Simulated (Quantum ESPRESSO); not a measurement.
# BaF2 (Frankdicksonite): phonons by level of theory, part 3 of 7

Aim: how far do the phonons of BaF2 (Frankdicksonite) hang on the functional and the potentials?

Quantum ESPRESSO 7.5; DFT LDA, scalar-relativistic, plane waves, PseudoDojo norm-conserving pseudopotentials.

So far, mean static dielectric tensor (ions relaxed, fixed cell): step 6 (modes with the sum rule) 7.43.

**9. Ground state, PBE, PseudoDojo NC**

Level of this step: DFT PBE, scalar-relativistic, plane waves, PseudoDojo norm-conserving pseudopotentials (Quantum ESPRESSO).

scf.in

```
 &control
    calculation='scf',
    prefix='x',
    outdir='./tmp',
    pseudo_dir='./pseudo',
    tprnfor=.true.,
    tstress=.true.,
 /
 &system
    ibrav=0,
    nat=3,
    ntyp=2,
    ecutwfc=84.0,
    occupations='fixed',
    nbnd=14,
 /
 &electrons
    conv_thr=1.0d-12,
    mixing_beta=0.7,
    electron_maxstep=100,
 /
ATOMIC_SPECIES
 Ba    137.3270  Ba.upf
 F      18.9984  F.upf
CELL_PARAMETERS angstrom
    -3.130014553    0.000000000    3.130014553
     0.000000000    3.130014553    3.130014553
    -3.130014553    3.130014553    0.000000000
ATOMIC_POSITIONS crystal
 Ba     0.000000000   0.000000000   0.000000000
 F      0.750000000   0.750000000   0.750000000
 F      0.250000000   0.250000000   0.250000000
K_POINTS automatic
 8 8 8 0 0 0
```

Command:

```sh
$ OMP_NUM_THREADS=1 mpirun -n 4 pw.x -nk 4 -in scf.in > scf.out
```

Log:

```text
[banners, grids, parts of the stress and lines that vanish by symmetry left out]
[banner, memory and clock lines left out]
Program PWSCF v.7.5

[...]
kinetic-energy cutoff     =      84.0000  Ry
     charge density cutoff     =     336.0000  Ry
     scf convergence threshold =      1.0E-12
[...]
Exchange-correlation= PBE
                           (   1   4   3   4   0   0   0)
[...]
48 Sym. Ops., with inversion, found
[...]
number of k points=    29
[...]
End of self-consistent calculation
[...]
highest occupied, lowest unoccupied level (ev):     2.9466    9.6321
!    total energy              =    -155.31555444 Ry
[...]
convergence has been achieved in  13 iterations
[...]
atom    1 type  1   force =    -0.00000000   -0.00000000   -0.00000000
     atom    2 type  2   force =    -0.00000000    0.00000000    0.00000000
     atom    3 type  2   force =     0.00000000   -0.00000000    0.00000000
     Total force =     0.000000     Total SCF correction =     0.000000
[...]
total   stress  (Ry/bohr**3)                   (kbar)     P=       -0.01
[...]
XML data file, charge density, pseudopotentials, collected wavefunctions
```

It took 18 s on 4 MPI ranks of Arm Neoverse V1, shared host; 72 s of CPU time.

Numbers from this step:

```
pressure : -0.001 GPa
```

**10. Zone-centre response, PBE, PseudoDojo NC**

It starts from a fresh copy of the ground state of step 9.

ph.in

```
phonons
 &inputph
    prefix='x',
    outdir='./tmp',
    fildyn='g.dyn',
    tr2_ph=1.0d-18,
    epsil=.true.,
 /
0.000000000000 0.000000000000 0.000000000000
```

Command:

```sh
$ OMP_NUM_THREADS=1 mpirun -n 4 ph.x -nk 4 -in ph.in > ph.out
```

Log:

```text
[banners, grids, parts of the stress and lines that vanish by symmetry left out]
[banner, memory and clock lines left out]
Program PHONON v.7.5

[...]
Exchange-correlation= PBE
                           (   1   4   3   4   0   0   0)
[...]
kinetic-energy cut-off    =      84.0000  Ry
     charge density cut-off    =     336.0000  Ry
     convergence threshold     =      1.0E-18
[...]
Exchange-correlation= PBE
                           (   1   4   3   4   0   0   0)
[...]
q = (   0.0000000   0.0000000   0.0000000 )
     49 Sym.Ops. (with q -> -q+G )
     G cutoff =  595.5250  (  43143 G-vectors)     FFT grid: ( 50, 50, 50)
     number of k points=    29
[...]
Mode symmetry, O_h (m-3m)  point group:
[...]
Dielectric constant
[...]
End of electric fields calculation
          Dielectric constant in cartesian axis
          (       2.321560676      -0.000000000      -0.000000000 )
[...]
Effective charges Sum: Mean:       -0.00007
[...]
Effective charges (d Force / dE) in cartesian axis with asr applied:
           atom    1  Ba    Mean Z*:        2.56948
[...]
atom    2  F     Mean Z*:       -1.28474
[...]
atom    3  F     Mean Z*:       -1.28474
[...]
q = (    0.000000000   0.000000000   0.000000000 )
[...]
freq (    1) =      -0.009329 [THz] =      -0.311197 [cm-1]
     freq (    2) =      -0.009329 [THz] =      -0.311197 [cm-1]
     freq (    3) =      -0.009329 [THz] =      -0.311197 [cm-1]
     freq (    4) =       4.988495 [THz] =     166.398270 [cm-1]
     freq (    5) =       4.988495 [THz] =     166.398270 [cm-1]
     freq (    6) =       4.988495 [THz] =     166.398270 [cm-1]
     freq (    7) =       6.978638 [THz] =     232.782315 [cm-1]
     freq (    8) =       6.978638 [THz] =     232.782315 [cm-1]
     freq (    9) =       6.978638 [THz] =     232.782315 [cm-1]
[...]
Mode symmetry, O_h (m-3m)  point group:
     freq (   1-   3) =         -0.3  [cm-1]   --> T_1u G_15  G_4- I
     freq (   4-   6) =        166.4  [cm-1]   --> T_1u G_15  G_4- I
     freq (   7-   9) =        232.8  [cm-1]   --> T_2g G_25' G_5+ R
```

It took 6.7 min on 4 MPI ranks; 27 min of CPU time.

Read from the output:

```
miss of the charge sum rule                                       : 8.00e-5 e
largest acoustic frequency at the zone centre before the sum rule : -0.31 cm⁻¹
highest optical zone-centre mode (no LO-TO term)                  : 232.8 cm⁻¹
lowest optical zone-centre mode                                   : 166.4 cm⁻¹
mean high-frequency dielectric constant                           : 2.322
largest Born charge in size (third of the trace)                  : 2.570 e
```

Born charge (rows field, columns displacement), before the sum rule (e), principal values of the symmetric part by kind of site:

```tsv
atom	atoms with these values	low	middle	high	mean
Ba1	1	2.57	2.57	2.57	2.57
F2	2	-1.28	-1.28	-1.28	-1.28
```

In full for Ba1:

```
2.57 0.00 0.00
0.00 2.57 0.00
0.00 0.00 2.57
```

The acoustic modes at Γ come out as far as 0.3 cm⁻¹ from zero, where they should vanish, a small numerical error; the Born charges miss their sum rule by 8.0e-5 e, which is good.

**11. Modes with the sum rule, PBE, PseudoDojo NC**

dynmat.in

```
 &input
    fildyn='g.dyn',
    asr='simple',
    fileig='dynmat.eig',
    lperm=.true.,
 /
```

Command:

```sh
$ dynmat.x -in dynmat.in > dynmat.out
```

Log:

```text
[banners, grids, parts of the stress and lines that vanish by symmetry left out]
[banner, memory and clock lines left out]
Program DYNMAT v.7.5

     Reading Dynamical Matrix from file g.dyn
     ...Force constants read
     ...epsilon and Z* read
     A direction for q was not specified:TO-LO splitting will be absent

     Polarizability (A^3 units)
     multiply by 0.694194 for Clausius-Mossotti correction
         6.449801   -0.000000   -0.000000
        -0.000000    6.449801    0.000000
[...]
IR activities are in (D/A)^2/amu units

# mode   [cm-1]    [THz]      IR
    1      0.00    0.0000    0.0000
    2      0.00    0.0000    0.0000
[...]
8    232.77    6.9783    0.0000
    9    232.77    6.9783    0.0000

Electronic dielectric permittivity tensor (relative, adimensional)
[...]
... with zone-center polar mode contributions
[...]
-0.000000    8.750515   -0.000000
        -0.000000   -0.000000    8.750515

[end of the log left out, with the tail of the file of modes that dynmat.x writes under the same name]
```

It took 0.47 s on 1 thread.

Read from the output:

- mean static dielectric constant: 8.751

Unit eigenvectors of the mass-weighted matrix after the sum rule; no LO-TO term. The modes at Γ (shares of kinetic energy by element, %):

```tsv
mode	frequency (cm⁻¹)	symmetry	Ba %	F %
1	0.0	acoustic	78	22
2	0.0	acoustic	78	22
3	0.0	acoustic	78	22
4	166.4	T1u	22	78
5	166.4	T1u	22	78
6	166.4	T1u	22	78
7	232.8	T2g	0	100
8	232.8	T2g	0	100
9	232.8	T2g	0	100
```

Displacements in mode 5 (166.4 cm⁻¹), the largest set to 1:
```
Ba1  0.22 -0.28  0.00
F2  -0.79  1.00 -0.02
F3  -0.79  1.00 -0.02
```

Displacements in mode 8 (232.8 cm⁻¹), the largest set to 1:
```
Ba1  0.00  0.00  0.00
F2   0.00  0.00  1.00
F3   0.00  0.00 -1.00
```

With PBE and PseudoDojo NC the highest optical mode lies at 233 cm⁻¹, -10.0 % from the first level, in a cell 10.2 % larger.

**12. A frozen mode, PBE, PseudoDojo NC**

The atoms are moved along one mode, by 0.015 Å at most in any Cartesian component, and the restoring forces give its frequency without the response code: a check of the response kernel of this functional.

frozen.in

```
 &control
    calculation='scf',
    prefix='x',
    outdir='./tmp',
    pseudo_dir='./pseudo',
    tprnfor=.true.,
 /
 &system
    ibrav=0,
    nat=3,
    ntyp=2,
    ecutwfc=84.0,
    occupations='fixed',
    nbnd=14,
 /
 &electrons
    conv_thr=1.0d-11,
    mixing_beta=0.7,
    electron_maxstep=100,
 /
ATOMIC_SPECIES
 Ba    137.3270  Ba.upf
 F      18.9984  F.upf
CELL_PARAMETERS angstrom
    -3.130014553    0.000000000    3.130014553
     0.000000000    3.130014553    3.130014553
    -3.130014553    3.130014553    0.000000000
ATOMIC_POSITIONS crystal
 Ba     0.000000000   0.000000000   0.000000000
 F      0.748250354   0.751749646   0.746957336
 F      0.251749646   0.248250354   0.253042664
K_POINTS automatic
 8 8 8 0 0 0
```

Command:

```sh
$ OMP_NUM_THREADS=1 mpirun -n 4 pw.x -nk 4 -in frozen.in > frozen.out
```

Log:

```text
[banner, memory and clock lines left out]
Program PWSCF v.7.5

     Message from routine setup:
     using ibrav=0 with symmetry is DISCOURAGED, use correct ibrav instead

     G-vector sticks info

     bravais-lattice index     =            0
     lattice parameter (alat)  =       8.3649  a.u.
     unit-cell volume          =     413.8716 (a.u.)^3
     number of atoms/cell      =            3
     number of atomic types    =            2
     number of electrons       =        24.00
     number of Kohn-Sham states=           14
     kinetic-energy cutoff     =      84.0000  Ry
     charge density cutoff     =     336.0000  Ry
     scf convergence threshold =      1.0E-11
     mixing beta               =       0.7000
     number of iterations used =            8  plain     mixing
     Exchange-correlation= PBE
                           (   1   4   3   4   0   0   0)

     celldm(1)=   8.364890  celldm(2)=   0.000000  celldm(3)=   0.000000
     celldm(4)=   0.000000  celldm(5)=   0.000000  celldm(6)=   0.000000

     crystal axes: (cart. coord. in units of alat)
               a(1) = (  -0.707107   0.000000   0.707107 )
               a(2) = (   0.000000   0.707107   0.707107 )
               a(3) = (  -0.707107   0.707107   0.000000 )

     reciprocal axes: (cart. coord. in units 2 pi/alat)
               b(1) = ( -0.707107 -0.707107  0.707107 )
               b(2) = (  0.707107  0.707107  0.707107 )
               b(3) = ( -0.707107  0.707107 -0.707107 )

     PseudoPot. # 1 for Ba read from file:
     ./pseudo/Ba.upf
     Pseudo is Norm-conserving + core correction, Zval = 10.0
     Using radial grid of 1958 points,  6 beta functions with:
                l(1) =   0
                l(2) =   0
                l(3) =   1
                l(4) =   1
                l(5) =   2
                l(6) =   2

     PseudoPot. # 2 for F  read from file:
     ./pseudo/F.upf
     Pseudo is Norm-conserving + core correction, Zval =  7.0
     Using radial grid of  832 points,  5 beta functions with:
                l(1) =   0
                l(2) =   0
                l(3) =   1
                l(4) =   1
                l(5) =   2

     atomic species   valence    mass     pseudopotential
     Ba               10.00   137.32700     Ba( 1.00)
     F                 7.00    18.99840     F ( 1.00)

      2 Sym. Ops., with inversion, found

   Cartesian axes

     site n.     atom                  positions (alat units)
         1        Ba     tau(   1) = (   0.0000000   0.0000000   0.0000000  )
         2        F      tau(   2) = (  -1.0572715   1.0597459   1.0606602  )
         3        F      tau(   3) = (  -0.3569421   0.3544677   0.3535534  )

     number of k points=   260

     Number of k-points >= 100: set verbosity='high' to print them.

     Dense  grid:    43143 G-vectors     FFT dimensions: (  50,  50,  50)

     Initial potential from superposition of free atoms

     starting charge      23.9834, renormalised to      24.0000
     Starting wfcs are   13 randomized atomic wfcs +    1 random wfcs

     per-process dynamical memory:   109.3 Mb

     Self-consistent Calculation

     iteration #  1     ecut=    84.00 Ry     beta= 0.70
     Davidson diagonalization with overlap
     ethr =  1.00E-02,  avg # of iterations =  5.2

     total energy              =    -155.12122985 Ry
     estimated scf accuracy    <       0.42976148 Ry

     iteration #  2     ecut=    84.00 Ry     beta= 0.70
     Davidson diagonalization with overlap
     ethr =  1.79E-03,  avg # of iterations =  3.1

     total energy              =    -155.21775901 Ry
     estimated scf accuracy    <       0.46969423 Ry

     iteration #  3     ecut=    84.00 Ry     beta= 0.70
     Davidson diagonalization with overlap
     ethr =  1.79E-03,  avg # of iterations =  2.0

     total energy              =    -155.31475392 Ry
     estimated scf accuracy    <       0.00282219 Ry

     iteration #  4     ecut=    84.00 Ry     beta= 0.70
     Davidson diagonalization with overlap
     ethr =  1.18E-05,  avg # of iterations =  8.3

     total energy              =    -155.31527597 Ry
     estimated scf accuracy    <       0.00136185 Ry

     iteration #  5     ecut=    84.00 Ry     beta= 0.70
     Davidson diagonalization with overlap
     ethr =  5.67E-06,  avg # of iterations =  2.4

     total energy              =    -155.31547070 Ry
     estimated scf accuracy    <       0.00002171 Ry

     iteration #  6     ecut=    84.00 Ry     beta= 0.70
     Davidson diagonalization with overlap
     ethr =  9.05E-08,  avg # of iterations =  4.3

     total energy              =    -155.31548511 Ry
     estimated scf accuracy    <       0.00005421 Ry

     iteration #  7     ecut=    84.00 Ry     beta= 0.70
     Davidson diagonalization with overlap
     c_bands:  1 eigenvalues not converged
     ethr =  9.05E-08,  avg # of iterations =  2.2

     total energy              =    -155.31548582 Ry
     estimated scf accuracy    <       0.00000821 Ry

     iteration #  8     ecut=    84.00 Ry     beta= 0.70
     Davidson diagonalization with overlap
     ethr =  3.42E-08,  avg # of iterations =  2.0

     total energy              =    -155.31548720 Ry
     estimated scf accuracy    <       0.00000015 Ry

     iteration #  9     ecut=    84.00 Ry     beta= 0.70
     Davidson diagonalization with overlap
     ethr =  6.36E-10,  avg # of iterations =  3.2

     total energy              =    -155.31548727 Ry
     estimated scf accuracy    <          1.0E-09 Ry

     iteration # 10     ecut=    84.00 Ry     beta= 0.70
     Davidson diagonalization with overlap
     ethr =  4.15E-12,  avg # of iterations =  3.2

     total energy              =    -155.31548727 Ry
     estimated scf accuracy    <          2.2E-09 Ry

     iteration # 11     ecut=    84.00 Ry     beta= 0.70
     Davidson diagonalization with overlap
     ethr =  4.15E-12,  avg # of iterations =  3.0

     total energy              =    -155.31548727 Ry
     estimated scf accuracy    <          2.0E-10 Ry

     iteration # 12     ecut=    84.00 Ry     beta= 0.70
     Davidson diagonalization with overlap
     ethr =  8.38E-13,  avg # of iterations =  2.0

     total energy              =    -155.31548727 Ry
     estimated scf accuracy    <          1.4E-11 Ry

     iteration # 13     ecut=    84.00 Ry     beta= 0.70
     Davidson diagonalization with overlap
     ethr =  1.00E-13,  avg # of iterations =  2.0

     End of self-consistent calculation

     Number of k-points >= 100: set verbosity='high' to print the bands.

     highest occupied, lowest unoccupied level (ev):     2.9486    9.6314

!    total energy              =    -155.31548727 Ry
     estimated scf accuracy    <          3.8E-13 Ry

     The total energy is the sum of the following terms:
     one-electron contribution =     -57.41082572 Ry
     hartree contribution      =      42.52338246 Ry
     xc contribution           =     -35.68323576 Ry
     ewald contribution        =    -104.74480826 Ry

     convergence has been achieved in  13 iterations

     Forces acting on atoms (cartesian axes, Ry/au):

     atom    1 type  1   force =     0.00000000    0.00000000    0.00000000
     atom    2 type  2   force =    -0.00220932    0.00059588   -0.00001860
     atom    3 type  2   force =     0.00220932   -0.00059588    0.00001860

     Total force =     0.003236     Total SCF correction =     0.000000

     XML data file, charge density, pseudopotentials, collected wavefunctions
```

It took 2.3 min on 4 MPI ranks.

This step gave:

* gap on the k-mesh: 6.683 eV
* frequency from the forces: 232.8 cm⁻¹
* frequency from linear response: 232.8 cm⁻¹

The forces give 232.8 cm⁻¹ against 232.8 cm⁻¹ from linear response after the sum rule.

**13. A frozen mode, PBE, PseudoDojo NC**

The atoms are moved along one mode, by 0.015 Å at most in any Cartesian component, and the restoring forces give its frequency without the response code: a check of the response kernel of this functional.

Edit frozen.in of step 12 so:

```diff
@@ -28,5 +28,5 @@
 ATOMIC_POSITIONS crystal
- Ba     0.000000000   0.000000000   0.000000000
- F      0.748250354   0.751749646   0.746957336
- F      0.251749646   0.248250354   0.253042664
+ Ba     0.001249593  -0.001120870   0.000076543
+ F      0.745483869   0.754050783   0.749723821
+ F      0.245483869   0.254050783   0.249723821
 K_POINTS automatic
```

Log:

```text
[banners, grids, parts of the stress and lines that vanish by symmetry left out]
[banner, memory and clock lines left out]
Program PWSCF v.7.5

[...]
kinetic-energy cutoff     =      84.0000  Ry
     charge density cutoff     =     336.0000  Ry
     scf convergence threshold =      1.0E-11
[...]
Exchange-correlation= PBE
                           (   1   4   3   4   0   0   0)
[...]
number of k points=   260
[...]
End of self-consistent calculation
[...]
highest occupied, lowest unoccupied level (ev):     2.9463    9.6317
!    total energy              =    -155.31548785 Ry
[...]
convergence has been achieved in  13 iterations
[...]
atom    1 type  1   force =     0.00225914    0.00178019   -0.00021963
     atom    2 type  2   force =    -0.00113588   -0.00089810    0.00017473
     atom    3 type  2   force =    -0.00112327   -0.00088209    0.00004490
     Total force =     0.003534     Total SCF correction =     0.000000

     XML data file, charge density, pseudopotentials, collected wavefunctions
```

Elapsed: 2.3 min, on 4 MPI ranks; 9.3 min of CPU time.

Read from the output:

```yaml
gap_on_the_k_mesh: 6.685 eV
frequency_from_the_forces: 166.5 cm⁻¹
frequency_from_linear_response: 166.4 cm⁻¹
```

The forces give 166.5 cm⁻¹ against 166.4 cm⁻¹ from linear response after the sum rule.

(Continued in part 4 of 7.)

[Host names and launcher messages were left out of these logs when they were recorded.]

[Logs are printed without paths, hosts, clocks, repeated set-up lines and the standing remarks that a program may print on its own settings, such as how far it seeks lower states.]

[Hosts, paths, dates, database ids (printed as entryN), source tags and the programs' standing remarks are cut or masked in the printed files.]
